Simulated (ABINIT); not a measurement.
**W (Tungsten): electron-phonon coupling**

Wanted: the coupling constant λ of W (Tungsten) at ambient pressure.

Main program and level: ABINIT 10.8.3; DFT PBEsol, scalar-relativistic, plane waves, PseudoDojo norm-conserving pseudopotentials.

### 1. Starting point

The structure is cubic, space group Im-3m (No. 229). The conventional cell has a = 3.165 Å, b = 3.165 Å, c = 3.165 Å, α = 90.00°, β = 90.00°, γ = 90.00°. Nearest to W lie 8 W at 2.74 Å.

### 2. A first look

A first run with smearing and empty bands tells whether the crystal has a gap, which decides between fixed occupations and smearing later on.

The input, probe.abi:

```
# ground state
tolvrs 1.0d-08
prtden 1
prtwf 1

# basis, mesh and filling
ecut 31.0
ngkpt 8 8 8
nshiftk 1
shiftk 0.0 0.0 0.0
istwfk *1
occopt 7
tsmear 0.005
nband 13
nstep 100
diemac 9.0
prtebands 0
prtgsr 0

# cell and atoms
acell 3*1.0 Angstrom
rprim 
    -1.582345 1.582345 1.582345
    1.582345 -1.582345 1.582345
    1.582345 1.582345 -1.582345
ntypat 1
znucl 74
natom 1
typat 1
xred 
    0.0 0.0 0.0
pp_dirpath "./pseudo"
pseudos "W.upf"
```

Started as:

```
$ OMP_NUM_THREADS=1 mpirun -n 8 abinit probe.abi > probe.log
```

Numbers of over 12 decimals in the logs are rounded to 6 here.

probe.abo, the main output file:

```text
[banners, grids, parts of the stress and lines that vanish by symmetry left out]
- input  file    -> probe.abi
- output file    -> probe.abo
- root for input  files -> probei
[...]
Symmetries : space group Im -3 m (#229); Bravais cI (body-center cubic)
[...]
mpw =         935          nfft =       19683          nkpt =          29
[...]
== DATASET  1 ==================================================================
[...]
cutoff_energies: {ecut:  31.0, pawecutdg:  -1.0, }
[...]
ETOT  1  -75.808805684738    -7.581E+01 6.763E-01 2.187E+01
 ETOT  2  -75.830577932451    -2.177E-02 1.549E-02 2.731E+00
 ETOT  3  -75.831288998406    -7.111E-04 1.499E-03 5.585E-04
 ETOT  4  -75.831289366010    -3.676E-07 2.281E-03 4.348E-06
 ETOT  5  -75.831289367152    -1.142E-09 5.542E-04 2.346E-09
 At SCF step    5       vres2   =  2.35E-09 < tolvrs=  1.00E-08 =>converged.
[...]
sigma(1 1)=  9.15124671E-05  sigma(3 2)=  0.00000000E+00
  sigma(2 2)=  9.15124671E-05  sigma(3 1)=  0.00000000E+00
  sigma(3 3)=  9.15124671E-05  sigma(2 1)=  0.00000000E+00
[...]
convergence: {deltae: -1.142E-09, res2:  2.346E-09, residm:  5.542E-04, diffor: null, }
etotal    :  -7.58312894E+01
[...]
sigma(1 1)=  9.15124671E-05  sigma(3 2)=  0.00000000E+00
  sigma(2 2)=  9.15124671E-05  sigma(3 1)=  0.00000000E+00
  sigma(3 3)=  9.15124671E-05  sigma(2 1)=  0.00000000E+00
[...]
- sigma(1 1)=  2.69238974E+00  sigma(3 2)=  0.00000000E+00
- sigma(2 2)=  2.69238974E+00  sigma(3 1)=  0.00000000E+00
- sigma(3 3)=  2.69238974E+00  sigma(2 1)=  0.00000000E+00
[...]
fcart     -0.0000000000E+00 -0.0000000000E+00 -0.0000000000E+00
           strten      9.1512467146E-05  9.1512467146E-05  9.1512467146E-05
================================================================================

[key lines of the parts left out:]
pressure_GPa:  -2.6924E+00
```

It took 2.9 s on 8 MPI ranks of Arm Neoverse V1, shared host.

This step gave:

| Property | Result |
| --- | --- |
| volume per atom | 15.85 Å³ |
| pressure | -2.692 GPa |
| gap on the k-mesh | 0 eV |

No gap opens on this mesh, so smearing is kept; the printed pressure holds the stress of the finite basis too.

### 3. Relaxing the cell and atoms

The harmonic expansion needs vanishing forces, and a free crystal bears no stress, so cell and atoms are brought to rest. Stress is more sensitive to the basis than forces are: the last 3 Ha under the cutoff are smoothed with ecutsm, and the cutoff is raised above that of the later runs.

The input, relax.abi:

```
# relaxation
ionmov 2
optcell 2
dilatmx 1.08
ntime 40
tolmxf 1.0d-05
tolvrs 1.0d-14
prtwf 0
prtden 0
chksymtnons 0

# basis, mesh and filling
ecut 39.0
ecutsm 3.0
ngkpt 12 12 12
nshiftk 1
shiftk 0.0 0.0 0.0
istwfk *1
occopt 7
tsmear 0.01
nband 13
nstep 100
diemac 1000000.0
prtebands 0
prtgsr 0

# cell and atoms
acell 3*1.0 Angstrom
rprim 
    -1.582345 1.582345 1.582345
    1.582345 -1.582345 1.582345
    1.582345 1.582345 -1.582345
ntypat 1
znucl 74
natom 1
typat 1
xred 
    0.0 0.0 0.0
pp_dirpath "./pseudo"
pseudos "W.upf"
```

Started as:

```
$ OMP_NUM_THREADS=1 mpirun -n 8 abinit relax.abi > relax.log
```

relax.abo, the main output file:

```text
[banners, grids, parts of the stress and lines that vanish by symmetry left out]
- input  file    -> relax.abi
- output file    -> relax.abo
- root for input  files -> relaxi
[...]
Symmetries : space group Im -3 m (#229); Bravais cI (body-center cubic)
[...]
mpw =        1589          nfft =       32768          nkpt =          72
[...]
== DATASET  1 ==================================================================
[...]
cutoff_energies: {ecut:  39.0, pawecutdg:  -1.0, }
[...]
ETOT  1  -75.803874248462    -7.580E+01 5.490E-01 3.780E+01
 ETOT  2  -75.831101212997    -2.723E-02 1.471E-02 4.042E+00
 ETOT  3  -75.831749136706    -6.479E-04 4.403E-03 7.344E-04
 ETOT  4  -75.831749408525    -2.718E-07 1.952E-03 1.030E-05
 ETOT  5  -75.831749410203    -1.677E-09 6.713E-04 1.308E-08
[...]
At SCF step    8       vres2   =  1.36E-16 < tolvrs=  1.00E-14 =>converged.
[...]
sigma(1 1)=  9.82413744E-05  sigma(3 2)=  0.00000000E+00
  sigma(2 2)=  9.82413744E-05  sigma(3 1)=  0.00000000E+00
  sigma(3 3)=  9.82413744E-05  sigma(2 1)=  0.00000000E+00
[...]
convergence: {deltae:  7.674E-13, res2:  1.363E-16, residm:  5.690E-04, diffor: null, }
etotal    :  -7.58317494E+01
[...]
ETOT  1  -75.831597763402    -7.583E+01 2.933E-03 1.278E+00
[...]
At SCF step    7       vres2   =  2.96E-15 < tolvrs=  1.00E-14 =>converged.
[...]
sigma(1 1)=  3.80228895E-06  sigma(3 2)=  0.00000000E+00
  sigma(2 2)=  3.80228895E-06  sigma(3 1)=  0.00000000E+00
  sigma(3 3)=  3.80228895E-06  sigma(2 1)=  0.00000000E+00
[...]
convergence: {deltae: -1.279E-13, res2:  2.963E-15, residm:  2.044E-05, diffor: null, }
etotal    :  -7.58317978E+01
[...]
ETOT  1  -75.831797593727    -7.583E+01 1.184E-05 2.032E-03
[...]
ETOT  5  -75.831797910824     9.948E-13 7.840E-06 4.099E-13
 ETOT  6  -75.831797910826    -2.061E-12 2.205E-06 9.526E-16
 At SCF step    6       vres2   =  9.53E-16 < tolvrs=  1.00E-14 =>converged.
[...]
sigma(1 1)= -4.09637327E-08  sigma(3 2)=  0.00000000E+00
  sigma(2 2)= -4.09637327E-08  sigma(3 1)=  0.00000000E+00
  sigma(3 3)= -4.09637327E-08  sigma(2 1)=  0.00000000E+00
[...]
convergence: {deltae: -2.061E-12, res2:  9.526E-16, residm:  2.205E-06, diffor: null, }
etotal    :  -7.58317979E+01
[...]
At Broyd/MD step   3, gradients are converged :
[...]
sigma(1 1)= -4.09637327E-08  sigma(3 2)=  0.00000000E+00
  sigma(2 2)= -4.09637327E-08  sigma(3 1)=  0.00000000E+00
  sigma(3 3)= -4.09637327E-08  sigma(2 1)=  0.00000000E+00
[...]
- sigma(1 1)= -1.20519463E-03  sigma(3 2)=  0.00000000E+00
- sigma(2 2)= -1.20519463E-03  sigma(3 1)=  0.00000000E+00
- sigma(3 3)= -1.20519462E-03  sigma(2 1)=  0.00000000E+00
[...]
fcart     -0.0000000000E+00 -0.0000000000E+00 -0.0000000000E+00
           strten     -4.0963732703E-08 -4.0963732703E-08 -4.0963732684E-08
================================================================================

[key lines of the parts left out:]
pressure_GPa:   1.2052E-03
Total energy (etotal) [Ha]= -7.58317979108263E+01
```

Wall time 13 s (8 MPI ranks); 1.7 min of CPU time.

The steps of the relaxation:

```tsv
step	energy less that of the first step (eV)	largest force (eV/Å)	volume (Å³)
1	0.0000	0.0000	15.85
2	-0.0013	0.0000	15.71
3	-0.0013	0.0000	15.70
```

```tsv
conventional cell, symmetrised	before	after	change
a (Å)	3.165	3.155	-0.3 %
b (Å)	3.165	3.155	-0.3 %
c (Å)	3.165	3.155	-0.3 %
volume (Å³/atom)	15.85	15.70	-0.9 %
```

Final coordinates:

```
W
1.0
    -1.57750    1.57750    1.57750
     1.57750   -1.57750    1.57750
     1.57750    1.57750   -1.57750
W
1
Direct
  0.00000 0.00000 0.00000
```

Read from the output:

- volume per atom: 15.70 Å³
- pressure: 0.001205 GPa

The volume changes by -0.9 % in this run and stands -0.9 % from the first cell.

### 4. Ground state

The response is built on these wavefunctions, so the potential is converged far more tightly than an energy would need. Smearing stays on, as the first look found no gap above 0.3 eV.

The input, gs.abi:

```
# ground state
tolvrs 1.0d-16
prtden 1
prtwf 1

# basis, mesh and filling
ecut 31.0
ngkpt 12 12 12
nshiftk 1
shiftk 0.0 0.0 0.0
istwfk *1
occopt 7
tsmear 0.01
nband 13
nstep 100
diemac 1000000.0
prtebands 0
prtgsr 0

# cell and atoms
acell 3*1.0 Angstrom
rprim 
    -1.577495407 1.577495407 1.577495407
    1.577495407 -1.577495407 1.577495407
    1.577495407 1.577495407 -1.577495407
ntypat 1
znucl 74
natom 1
typat 1
xred 
    0.0 0.0 0.0
pp_dirpath "./pseudo"
pseudos "W.upf"
```

Started as:

```
$ OMP_NUM_THREADS=1 mpirun -n 8 abinit gs.abi > gs.log
```

gs.abo, the main output file:

```text
[banners, grids, parts of the stress and lines that vanish by symmetry left out]
- input  file    -> gs.abi
- output file    -> gs.abo
- root for input  files -> gsi
[...]
Symmetries : space group Im -3 m (#229); Bravais cI (body-center cubic)
[...]
mpw =         911          nfft =       19683          nkpt =          72
[...]
== DATASET  1 ==================================================================
[...]
cutoff_energies: {ecut:  31.0, pawecutdg:  -1.0, }
[...]
ETOT  1  -75.808219852290    -7.581E+01 7.073E-01 2.257E+01
 ETOT  2  -75.831030384259    -2.281E-02 6.354E-03 2.483E+00
 ETOT  3  -75.831686827663    -6.564E-04 4.987E-03 8.154E-04
 ETOT  4  -75.831687199099    -3.714E-07 4.778E-03 5.050E-06
 ETOT  5  -75.831687200450    -1.351E-09 2.693E-03 3.593E-09
 ETOT  6  -75.831687200452    -2.103E-12 1.507E-03 1.816E-11
 ETOT  7  -75.831687200450     2.302E-12 1.073E-03 4.214E-14
 ETOT  8  -75.831687200451    -8.527E-13 7.591E-04 6.520E-17
 At SCF step    8       vres2   =  6.52E-17 < tolvrs=  1.00E-16 =>converged.
[...]
sigma(1 1)=  7.43937341E-06  sigma(3 2)=  0.00000000E+00
  sigma(2 2)=  7.43937341E-06  sigma(3 1)=  0.00000000E+00
  sigma(3 3)=  7.43937341E-06  sigma(2 1)=  0.00000000E+00
[...]
convergence: {deltae: -8.527E-13, res2:  6.520E-17, residm:  7.591E-04, diffor: null, }
etotal    :  -7.58316872E+01
[...]
sigma(1 1)=  7.43937341E-06  sigma(3 2)=  0.00000000E+00
  sigma(2 2)=  7.43937341E-06  sigma(3 1)=  0.00000000E+00
  sigma(3 3)=  7.43937341E-06  sigma(2 1)=  0.00000000E+00
[...]
- sigma(1 1)=  2.18873922E-01  sigma(3 2)=  0.00000000E+00
- sigma(2 2)=  2.18873922E-01  sigma(3 1)=  0.00000000E+00
- sigma(3 3)=  2.18873922E-01  sigma(2 1)=  0.00000000E+00
[...]
fcart     -0.0000000000E+00 -0.0000000000E+00 -0.0000000000E+00
           strten      7.4393734052E-06  7.4393734052E-06  7.4393734052E-06
================================================================================

[key lines of the parts left out:]
pressure_GPa:  -2.1887E-01
```

Elapsed: 5.5 s, on 8 MPI ranks; 43 s of CPU time.

Numbers from this step:

| Property | Result |
| --- | --- |
| pressure | -0.2189 GPa |

The cell stands at -0.22 GPa: the relaxation ran with a smoothed and higher cutoff, and the difference is a stress of the finite basis.

[end of part 1 of 5]

[Host names and launcher messages were left out of these logs when they were recorded.]

[Logs are printed without paths, hosts, clocks, repeated set-up lines and the standing remarks that a program may print on its own settings, such as how far it seeks lower states.]

[Hosts, paths, dates, database ids (printed as entryN), source tags and the programs' standing remarks are cut or masked in the printed files.]
